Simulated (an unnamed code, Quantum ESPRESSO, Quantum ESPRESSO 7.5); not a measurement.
# Ru(0001) under a row of overlayers

Wanted: work-function changes of Ru(0001) along a row of adsorbates.

Calculated with Quantum ESPRESSO 7.5; plane-wave DFT, PBE, GBRV ultrasoft pseudopotentials (geometry by the unnamed code with PAW datasets; geometry under PBE).

The experiments to compare with:

“Anisotropic work function of elemental crystals” (2019, arxiv:1902.07811) quotes from earlier work for Ru (polycrystalline sample, no single face): work function, loosely compared (polycrystalline sample, no single face) 4.7 eV.

## (1) The structure

The cell holds 4 atoms: 4 Ru. Cell: a = 2.700 Å, b = 2.700 Å, c = 22.415 Å, α = 90.0°, β = 90.0°, γ = 60.0°. It derives from Ru. Vacuum lies along c.

This is the clean slab. Each overlayer is one atom a surface cell, set on the fcc site and held there by symmetry.

## (2) Relaxation with the unnamed code, clean face

The geometry comes first, from a plane-wave PAW code, so that the later runs on this slab share one structure.

Input file input.yaml:

```yaml
crystal:
  lattice:
    - [2.7, 0.0, 0.0]
    - [1.35, 2.3382685902, 0.0]
    - [0.0, 0.0, 22.4152]
  atoms:
    - { symbol: Ru, position: [0.6666666667, 0.6666666667, 0.3569006745] }
    - { symbol: Ru, position: [0.0, 0.0, 0.4523002248] }
    - { symbol: Ru, position: [0.6666666667, 0.6666666667, 0.5476997752] }
    - { symbol: Ru, position: [0.0, 0.0, 0.6430993255] }
kpoints:
  mp_grid: { grid: [12, 12, 1] }
hamiltonian:
  xc: pbe
scf:
  occupations: { method: fermi_dirac, width: 0.1 }
  convergence: { dr2_threshold: 1.0e-08 }
efield:
  axis: 3
  dipole_correction: true
  ramp_position: 0.97
  ramp_width: 0.04
relax:
  f_tol: 0.01
  constraints: [{ sites: [0, 1] }]
output:
  write_potential: true
  write_density: true
  volumetric_format: npy
```

On the command line:

```
dft run input.yaml --threads 4 --pin off --max-ram 8192MiB --backend cpu --events-out ev --progress --plain --runs-dir out
```

Numbers of over 12 decimals in the logs are rounded to 6 here.

Log:

```text
Engine: dft, aarch64-unknown-linux-gnu
Pseudopotentials: kind: paw
Pseudopotential: Ru, paw, valence charge 16, recommended cutoff 420 eV (normal), Ru.paw
Functional definition: PBE
  parameter kappa = 0.804
  parameter beta = 0.066725
  exchange = pbe_x(kappa = kappa, mu = beta*pi^2/3)
  correlation = pbe_c(beta = beta)
Crystal: 4 atoms, lattice volume = 141.514 Å³
Basis set: ecut = 420 eV, 2805 PW (Γ), exchange–correlation on 40×40×300 points (8 copies of the dense FFT grid, shifted against one another)
Bands: 39, of which v1, the nominal top of the filled ones, is band 32 counted from 1 (31 counted from 0)
Symmetry: 6 space group operations
k-points: 19 of 144 (time reversal used)
Non-local potential: Ru, projectors of the file, l = 0: 3, l = 1: 2, l = 2: 2, l = 3: 1
PAW form: soft (Blöchl's): semilocal exchange-correlation on the pseudo side does not see the compensation charge
PAW one-centre angular grid: Ru, 590 points (default); XC on 64 Gauss nodes
Initial density: superposition of atomic densities (neutral atoms: chi_scale 0, normalization atom), corrected by the library's trained network
Initial wavefunctions: pseudopotential atomic-orbital guess
Functional: x = pbe(κ = 0.804, μ = 0.219515), c = pbe(β = 0.066725)
SCF iter   1: F=—  HF=-23512.724275 eV  |F-HF|=—  |Δ(HF+E_count)|=         —  Δρ=8.36e-3  dr2=4.21e-1  ethr=1.77e-3  p=0.000 e·Å  D=1.42e-5 V/Å  ΔV_dip=-0.00 eV  dr2_dipole=3.35e-7  V_vac-E_F(+/−)=4.75/4.75 eV  ⟨swp⟩=7.4  Hψ=3190  notcnv=0
efield: sawtooth ramp at fractional position 0.9700 (set: `efield.ramp_position`, or a place that a band, a saddle search or an elastic batch's reference lends), width 0.0400; the density the first Hamiltonian is built on has a dipole p = 0.000 e·Å; the dipole correction subtracts the counter field D = 1.42e-5 V/Å, which shifts the + side's vacuum level by -0.00 eV against the − side's; the planar-averaged density in the ramp window peaks in size at 1.5e-5 e/Å³
preconditioner: auto → LDOS  [metal: Δε(μ)=0.040 eV  Ē_g=4.722 eV  σ=0.100 eV  W_gap=0.10  n_scr=16 (ndim 8)  ℏωp=17.7 eV  f_vac=0.553  D(μ)=4.50/eV (n_scr^D=16)  β→1.0]
SCF iter   2: F=—  HF=-23512.720056 eV  |F-HF|=—  |Δ(HF+E_count)|=   4.22e-3  Δρ=3.41e-3  dr2=3.74e-2  ethr=6.58e-4  p=-0.000 e·Å  D=-5.80e-6 V/Å  ΔV_dip=0.00 eV  dr2_dipole=3.27e-6  V_vac-E_F(+/−)=5.00/5.00 eV  ⟨swp⟩=1.3  Hψ=909  notcnv=0
SCF iter   3: F=—  HF=-23512.717927 eV  |F-HF|=—  |Δ(HF+E_count)|=   2.13e-3  Δρ=7.20e-4  dr2=8.42e-4  ethr=5.84e-5  p=0.000 e·Å  D=1.31e-6 V/Å  ΔV_dip=-0.00 eV  dr2_dipole=7.06e-8  V_vac-E_F(+/−)=5.05/5.05 eV  ⟨swp⟩=2.2  Hψ=995  notcnv=0
SCF iter   4: F=—  HF=-23512.717816 eV  |F-HF|=—  |Δ(HF+E_count)|=   1.11e-4  Δρ=1.92e-4  dr2=1.43e-4  ethr=1.32e-6  p=-0.000 e·Å  D=-3.28e-6 V/Å  ΔV_dip=0.00 eV  dr2_dipole=9.81e-12  V_vac-E_F(+/−)=5.07/5.07 eV  ⟨swp⟩=2.8  Hψ=1432  notcnv=0
SCF iter   5: F=—  HF=-23512.717799 eV  |F-HF|=—  |Δ(HF+E_count)|=   1.68e-5  Δρ=6.61e-5  dr2=1.37e-5  ethr=2.24e-7  p=0.000 e·Å  D=1.30e-6 V/Å  ΔV_dip=-0.00 eV  dr2_dipole=4.98e-10  V_vac-E_F(+/−)=5.08/5.08 eV  ⟨swp⟩=2.1  Hψ=1111  notcnv=0
SCF iter   6: F=—  HF=-23512.717797 eV  |F-HF|=—  |Δ(HF+E_count)|=   2.21e-6  Δρ=3.77e-5  dr2=3.33e-6  ethr=2.15e-8  p=-0.000 e·Å  D=-3.01e-6 V/Å  ΔV_dip=0.00 eV  dr2_dipole=9.55e-9  V_vac-E_F(+/−)=5.09/5.09 eV  ⟨swp⟩=2.9  Hψ=1380  notcnv=0
SCF iter   7: F=—  HF=-23512.717796 eV  |F-HF|=—  |Δ(HF+E_count)|=   7.90e-7  Δρ=1.17e-5  dr2=2.93e-7  ethr=5.21e-9  p=-0.000 e·Å  D=-1.37e-6 V/Å  ΔV_dip=0.00 eV  dr2_dipole=2.75e-9  V_vac-E_F(+/−)=5.09/5.09 eV  ⟨swp⟩=2.5  Hψ=1162  notcnv=0
SCF iter   8: F=—  HF=-23512.717796 eV  |F-HF|=—  |Δ(HF+E_count)|=   2.79e-7  Δρ=4.27e-6  dr2=1.72e-8  ethr=4.58e-10  p=-0.000 e·Å  D=-2.93e-7 V/Å  ΔV_dip=0.00 eV  dr2_dipole=4.44e-10  V_vac-E_F(+/−)=5.09/5.09 eV  ⟨swp⟩=3.1  Hψ=1354  notcnv=0
SCF iter   9: F=-23512.717797 eV  HF=-23512.717797 eV  |F-HF|=2.47e-9  |Δ(HF+E_count)|=   6.91e-8  Δρ=1.00e-6  dr2=1.21e-9  ethr=1.56e-11  p=-0.000 e·Å  D=-1.29e-7 V/Å  ΔV_dip=0.00 eV  dr2_dipole=1.02e-10  V_vac-E_F(+/−)=5.09/5.09 eV  ⟨swp⟩=10.4  Hψ=5526  notcnv=0
SCF 1 converged in 9 iterations: F = -23512.717797 eV  dr2 = 1.21e-9
  greatest PAW one-centre occupation: 0.998 electrons in one spin orbital (limit 2), on the Ru atom at site 0 (counted from 0), in its partial waves of l = 0
relax step   1: F+E_penalty+E_count = -23512.71779655 eV  Δ(F+E_penalty+E_count) = +0.000e0 eV  max|allowed force component| = 5.365e-1 eV/Å  Δτ_max = 0.0000 Å  (9 SCF iters, accepted)
Initial density: handed on by an earlier stage of this run
Initial wavefunctions: those handed on with the density
iter 1 solved again at ethr=2.71e-4 eV; its pass at ethr=3.10e-3 eV (dr2=1.73e-1 eV) is discarded
SCF iter   1: F=—  HF=-23512.732680 eV  |F-HF|=—  |Δ(HF+E_count)|=         —  Δρ=4.36e-3  dr2=1.56e-1  ethr=2.71e-4  p=-0.000 e·Å  D=-1.36e-7 V/Å  ΔV_dip=0.00 eV  dr2_dipole=5.50e-2  V_vac-E_F(+/−)=5.08/5.08 eV  ⟨swp⟩=1.6  Hψ=2229  notcnv=0
efield: sawtooth ramp at fractional position 0.9700 (set: `efield.ramp_position`, or a place that a band, a saddle search or an elastic batch's reference lends), width 0.0400; the density the first Hamiltonian is built on has a dipole p = -0.000 e·Å; the dipole correction subtracts the counter field D = -1.36e-7 V/Å, which shifts the + side's vacuum level by +0.00 eV against the − side's; the planar-averaged density in the ramp window peaks in size at 2.1e-6 e/Å³
preconditioner: auto → LDOS  [metal: Δε(μ)=0.011 eV  Ē_g=4.777 eV  σ=0.100 eV  W_gap=0.03  n_scr=16 (ndim 8)  ℏωp=17.7 eV  f_vac=0.553  D(μ)=4.80/eV (n_scr^D=16)  β→1.0]
SCF iter   2: F=—  HF=-23512.729596 eV  |F-HF|=—  |Δ(HF+E_count)|=   3.08e-3  Δρ=1.55e-3  dr2=7.90e-3  ethr=2.44e-4  p=0.001 e·Å  D=1.81e-3 V/Å  ΔV_dip=-0.04 eV  dr2_dipole=7.39e-4  V_vac-E_F(+/−)=5.03/5.07 eV  ⟨swp⟩=1.8  Hψ=902  notcnv=0
SCF iter   3: F=—  HF=-23512.729635 eV  |F-HF|=—  |Δ(HF+E_count)|=   3.88e-5  Δρ=1.50e-3  dr2=7.77e-3  ethr=1.23e-5  p=0.002 e·Å  D=1.96e-3 V/Å  ΔV_dip=-0.04 eV  dr2_dipole=1.64e-4  V_vac-E_F(+/−)=5.04/5.08 eV  ⟨swp⟩=2.8  Hψ=1536  notcnv=0
SCF iter   4: F=—  HF=-23512.727746 eV  |F-HF|=—  |Δ(HF+E_count)|=   1.89e-3  Δρ=1.71e-4  dr2=6.59e-5  ethr=1.21e-5  p=0.002 e·Å  D=1.93e-3 V/Å  ΔV_dip=-0.04 eV  dr2_dipole=2.40e-6  V_vac-E_F(+/−)=5.03/5.07 eV  ⟨swp⟩=2.4  Hψ=1165  notcnv=0
[...]
preconditioner: auto → LDOS  [metal: Δε(μ)=0.014 eV  Ē_g=4.748 eV  σ=0.100 eV  W_gap=0.03  n_scr=16 (ndim 8)  ℏωp=17.7 eV  f_vac=0.553  D(μ)=4.73/eV (n_scr^D=16)  β→1.0]
SCF iter   2: F=—  HF=-23512.731427 eV  |F-HF|=—  |Δ(HF+E_count)|=   6.88e-4  Δρ=7.61e-4  dr2=1.93e-3  ethr=6.29e-5  p=0.001 e·Å  D=1.62e-3 V/Å  ΔV_dip=-0.04 eV  dr2_dipole=4.19e-4  V_vac-E_F(+/−)=5.04/5.07 eV  ⟨swp⟩=1.3  Hψ=898  notcnv=0
SCF iter   3: F=—  HF=-23512.731342 eV  |F-HF|=—  |Δ(HF+E_count)|=   8.49e-5  Δρ=7.19e-4  dr2=1.56e-3  ethr=3.02e-6  p=0.001 e·Å  D=1.17e-3 V/Å  ΔV_dip=-0.03 eV  dr2_dipole=1.22e-4  V_vac-E_F(+/−)=5.05/5.07 eV  ⟨swp⟩=3.0  Hψ=1602  notcnv=0
SCF iter   4: F=—  HF=-23512.731030 eV  |F-HF|=—  |Δ(HF+E_count)|=   3.12e-4  Δρ=2.21e-4  dr2=1.49e-4  ethr=2.44e-6  p=0.001 e·Å  D=1.22e-3 V/Å  ΔV_dip=-0.03 eV  dr2_dipole=2.90e-5  V_vac-E_F(+/−)=5.05/5.07 eV  ⟨swp⟩=2.0  Hψ=1032  notcnv=0
SCF iter   5: F=—  HF=-23512.731011 eV  |F-HF|=—  |Δ(HF+E_count)|=   1.91e-5  Δρ=4.09e-5  dr2=6.36e-6  ethr=2.33e-7  p=0.001 e·Å  D=1.30e-3 V/Å  ΔV_dip=-0.03 eV  dr2_dipole=4.46e-7  V_vac-E_F(+/−)=5.05/5.07 eV  ⟨swp⟩=2.2  Hψ=1175  notcnv=0
SCF iter   6: F=—  HF=-23512.731014 eV  |F-HF|=—  |Δ(HF+E_count)|=   3.55e-6  Δρ=1.22e-5  dr2=2.70e-7  ethr=9.93e-9  p=0.001 e·Å  D=1.30e-3 V/Å  ΔV_dip=-0.03 eV  dr2_dipole=6.27e-12  V_vac-E_F(+/−)=5.05/5.07 eV  ⟨swp⟩=2.4  Hψ=1397  notcnv=0
SCF iter   7: F=—  HF=-23512.731015 eV  |F-HF|=—  |Δ(HF+E_count)|=   1.42e-7  Δρ=4.28e-6  dr2=5.22e-8  ethr=4.21e-10  p=0.001 e·Å  D=1.30e-3 V/Å  ΔV_dip=-0.03 eV  dr2_dipole=1.08e-8  V_vac-E_F(+/−)=5.05/5.07 eV  ⟨swp⟩=3.1  Hψ=1495  notcnv=0
SCF iter   8: F=-23512.731015 eV  HF=-23512.731015 eV  |F-HF|=9.92e-9  |Δ(HF+E_count)|=   3.97e-8  Δρ=1.39e-6  dr2=6.74e-9  ethr=1.56e-11  p=0.001 e·Å  D=1.31e-3 V/Å  ΔV_dip=-0.03 eV  dr2_dipole=4.08e-10  V_vac-E_F(+/−)=5.05/5.08 eV  ⟨swp⟩=8.7  Hψ=5886  notcnv=0
SCF 3 converged in 8 iterations: F = -23512.731015 eV  dr2 = 6.74e-9
relax step   3: F+E_penalty+E_count = -23512.73101459 eV  Δ(F+E_penalty+E_count) = -3.262e-3 eV  max|allowed force component| = 1.726e-2 eV/Å  Δτ_max = 0.0292 Å  (8 SCF iters, accepted)
SCF iter   1: F=—  HF=-23512.731028 eV  |F-HF|=—  |Δ(HF+E_count)|=         —  Δρ=1.42e-4  dr2=1.17e-4  ethr=2.93e-6  p=0.001 e·Å  D=1.31e-3 V/Å  ΔV_dip=-0.03 eV  dr2_dipole=2.75e-5  V_vac-E_F(+/−)=5.05/5.08 eV  ⟨swp⟩=1.6  Hψ=1088  notcnv=0
efield: sawtooth ramp at fractional position 0.9700 (set: `efield.ramp_position`, or a place that a band, a saddle search or an elastic batch's reference lends), width 0.0400; the density the first Hamiltonian is built on has a dipole p = 0.001 e·Å; the dipole correction subtracts the counter field D = 1.31e-3 V/Å, which shifts the + side's vacuum level by -0.03 eV against the − side's; the planar-averaged density in the ramp window peaks in size at 1.4e-6 e/Å³
preconditioner: auto → LDOS  [metal: Δε(μ)=0.015 eV  Ē_g=4.750 eV  σ=0.100 eV  W_gap=0.04  n_scr=16 (ndim 8)  ℏωp=17.7 eV  f_vac=0.553  D(μ)=4.75/eV (n_scr^D=16)  β→1.0]
SCF iter   2: F=—  HF=-23512.731023 eV  |F-HF|=—  |Δ(HF+E_count)|=   5.00e-6  Δρ=5.62e-5  dr2=8.57e-6  ethr=1.82e-7  p=0.001 e·Å  D=1.27e-3 V/Å  ΔV_dip=-0.03 eV  dr2_dipole=1.63e-6  V_vac-E_F(+/−)=5.05/5.08 eV  ⟨swp⟩=2.3  Hψ=1074  notcnv=0
SCF iter   3: F=—  HF=-23512.731028 eV  |F-HF|=—  |Δ(HF+E_count)|=   4.29e-6  Δρ=4.22e-5  dr2=5.45e-6  ethr=1.34e-8  p=0.001 e·Å  D=1.31e-3 V/Å  ΔV_dip=-0.03 eV  dr2_dipole=5.70e-7  V_vac-E_F(+/−)=5.05/5.08 eV  ⟨swp⟩=2.9  Hψ=1555  notcnv=0
SCF iter   4: F=—  HF=-23512.731027 eV  |F-HF|=—  |Δ(HF+E_count)|=   8.00e-7  Δρ=4.47e-6  dr2=5.27e-8  ethr=8.51e-9  p=0.001 e·Å  D=1.29e-3 V/Å  ΔV_dip=-0.03 eV  dr2_dipole=2.64e-10  V_vac-E_F(+/−)=5.05/5.08 eV  ⟨swp⟩=2.1  Hψ=1110  notcnv=0
SCF iter   5: F=-23512.731027 eV  HF=-23512.731027 eV  |F-HF|=2.84e-8  |Δ(HF+E_count)|=   3.76e-8  Δρ=1.47e-6  dr2=3.73e-9  ethr=1.56e-11  p=0.001 e·Å  D=1.29e-3 V/Å  ΔV_dip=-0.03 eV  dr2_dipole=4.50e-10  V_vac-E_F(+/−)=5.05/5.08 eV  ⟨swp⟩=11.6  Hψ=5916  notcnv=0
SCF 4 converged in 5 iterations: F = -23512.731027 eV  dr2 = 3.73e-9
relax step   4: F+E_penalty+E_count = -23512.73102677 eV  Δ(F+E_penalty+E_count) = -1.218e-5 eV  max|allowed force component| = 1.120e-3 eV/Å  Δτ_max = 0.0017 Å  (5 SCF iters, accepted)
NSCF: frozen V_eff on 19 k-points
the band table was solved once a step of the walk had ended and its energy, with any forces and stress, was formed, with the checks that follow a solve (3164 applications of the Hamiltonian). They found nothing against the state; the energy, forces and stress were not computed again (output.eigenvalues in the input reference)
WARN: The output density's exchange-correlation potential varies sharply where the density is thin. Do not read a vacuum level from v_tot or v_xc, or from such a field of the output density. On a cell that repeats whose density bears no net charge and no dipole along the vacuum's axis use v_es (v_loc + v_h of the components); under efield.dipole_correction with no amplitude use v_es + v_field, which holds any externa [...]
SCF converged after 5 iterations
Free energy (F): -23512.731027 eV
Harris-Foulkes:  -23512.731027 eV  (|F-HF|=2.84e-8)
Internal energy: -23512.573876 eV  (E = F + TS)
E sigma→0 (E₀):  -23512.652451 eV
Entropy (-TS):   -0.157151 eV (-39.288 meV/atom)
Fermi energy:    5.973035 eV
Dipole field:    D = 0.001325 V/Å  (p = 0.001036 e·Å, saw-weighted, corrected)
Work function:   Φ+ = 5.0465 eV   Φ− = 5.0762 eV
Levels:          The Fermi level and band energies are counted from a zero that moves with the ramp; work functions are not
--- Per-component energies (eV) ---
  E_band       = -1324.609279
  E_kinetic    = 2053.443615
  E_local      = -91397.225713  (includes V_loc(G=0)·N_el)
  E_nonlocal   = 1374.135195
  E_hartree    = 44242.785221
  E_xc         = -759.231866
  E_vxc        = -952.779123  (∫ρ·V_xc dr)
  E_paw        = -13843.558137  (= ΣΔE_a)
  E_vpaw       = -887.741959  (= ΣTr[D̂ρ^β])
  E_aug_tail   = -0.000772  (compensation charges beyond the density's cutoff)
  E_efield     = 0.000001  (sawtooth field / dipole correction)
  E_vefield    = -0.018642  (∫n·V_field dr)
  E_ewald      = 34817.078579
  E_smearing   = -0.157151  (= −TS)
  E_closure    = -0.000000  (closes the sum)
  Σ components = -23512.731027   (vs F -23512.731027, Δ=0.00e0)
--- Forces (eV/Å), atoms counted from 1 ---
  atom   1  Ru     0.00000000     0.00000000     0.46934624
  atom   2  Ru    -0.00000000     0.00000000    -0.47021350
  atom   3  Ru     0.00000000    -0.00000000     0.00112021
  atom   4  Ru     0.00000000    -0.00000000    -0.00022280
  max |Σ_I F_I| component: 3.01e-5 eV/Å
--- Band table (eV; the first three rows and the last of 19) ---
  k-point 0: bands = [... 28 lower, 4.0070, 4.0070, 4.2081, 5.1578, 5.1578, 6.0741, 6.1401, 6.1401, ... 3 higher]
  k-point 1: bands = [... 28 lower, 4.0398, 4.1745, 4.2696, 4.9875, 5.1016, 5.5929, 5.8647, 6.0815, ... 3 higher]
  k-point 2: bands = [... 28 lower, 4.1040, 4.3776, 4.5284, 4.6649, 4.9825, 5.2191, 5.7083, 5.9899, ... 3 higher]
  k-point 18: bands = [... 28 lower, 3.9252, 4.7695, 5.3551, 6.6060, 6.6406, 6.6661, 7.1032, 7.1405, ... 3 higher]
--- Relaxed structure (4 steps of the walk, 4 accepted, 0 SCFs on fresh bases) ---
  F+E_penalty+E_count = -23512.73102677 eV   max|allowed force component| = 1.120e-3 eV/Å
  atoms:
    - { symbol: Ru, position: [0.666667, 0.666667, 0.3569006745] }
    - { symbol: Ru, position: [0.0, 0.0, 0.452300] }
    - { symbol: Ru, position: [0.666667, 0.666667, 0.548487] }
    - { symbol: Ru, position: [-9.578302035595178e-19, 0, 0.641541] }
```

Run time: 8.1 s. Hardware: 4 threads of Arm Neoverse V2, shared host; peak memory 0.38 GiB.

Step by step:

| step | energy less that of the first step (eV) | largest force component (eV/Å) |
| --- | --- | --- |
| 1 | 0.0000 | 0.5365 |
| 2 | -0.0100 | 0.2640 |
| 3 | -0.0132 | 0.0173 |
| 4 | -0.0132 | 0.0011 |

Forces are held to the 6 operations that the run works with; a distortion that breaks them can't arise in this run.

The atoms that moved most (Å):

| atom | dx | dy | dz | length |
| --- | --- | --- | --- | --- |
| Ru4 | 0.000 | 0.000 | -0.035 | 0.035 |
| Ru3 | 0.000 | 0.000 | 0.018 | 0.018 |

The relaxed structure:

```xyz
4
Lattice="2.7000 0.0000 0.0000 1.3500 2.3383 0.0000 0.0000 0.0000 22.4152" Properties=species:S:1:pos:R:3
Ru    2.7000    1.5588    8.0000
Ru    0.0000    0.0000   10.1384
Ru    2.7000    1.5588   12.2944
Ru    0.0000    0.0000   14.3803
```

The relaxation lowers the energy by 3 meV an atom. Held were the atoms numbered 1 and 2; the forces quoted are those on the free ones.

Numbers from this step:

- free energy: -23512.7310 eV
- energy at zero smearing: -23512.6525 eV
- smearing term TS: 0.1572 eV
- Fermi energy: 5.973 eV
- symmetry operations: 6
- work function of the upper face: 5.047 eV
- work function of the lower face: 5.076 eV
- dipole along the normal: 0.001036 e·Å

[end of part 1 of 9]

[Logs are printed without paths, hosts, clocks, repeated set-up lines and the standing remarks that a program may print on its own settings, such as how far it seeks lower states.]

[Hosts, paths, dates, database ids (printed as entryN), source tags and the programs' standing remarks are cut or masked in the printed files.]

[Maps of the electrostatic potential energy from the unnamed code leave out the sawtooth potential of an applied field or a dipole correction, so their vacuum need not be flat; planar profiles and work functions include it.]
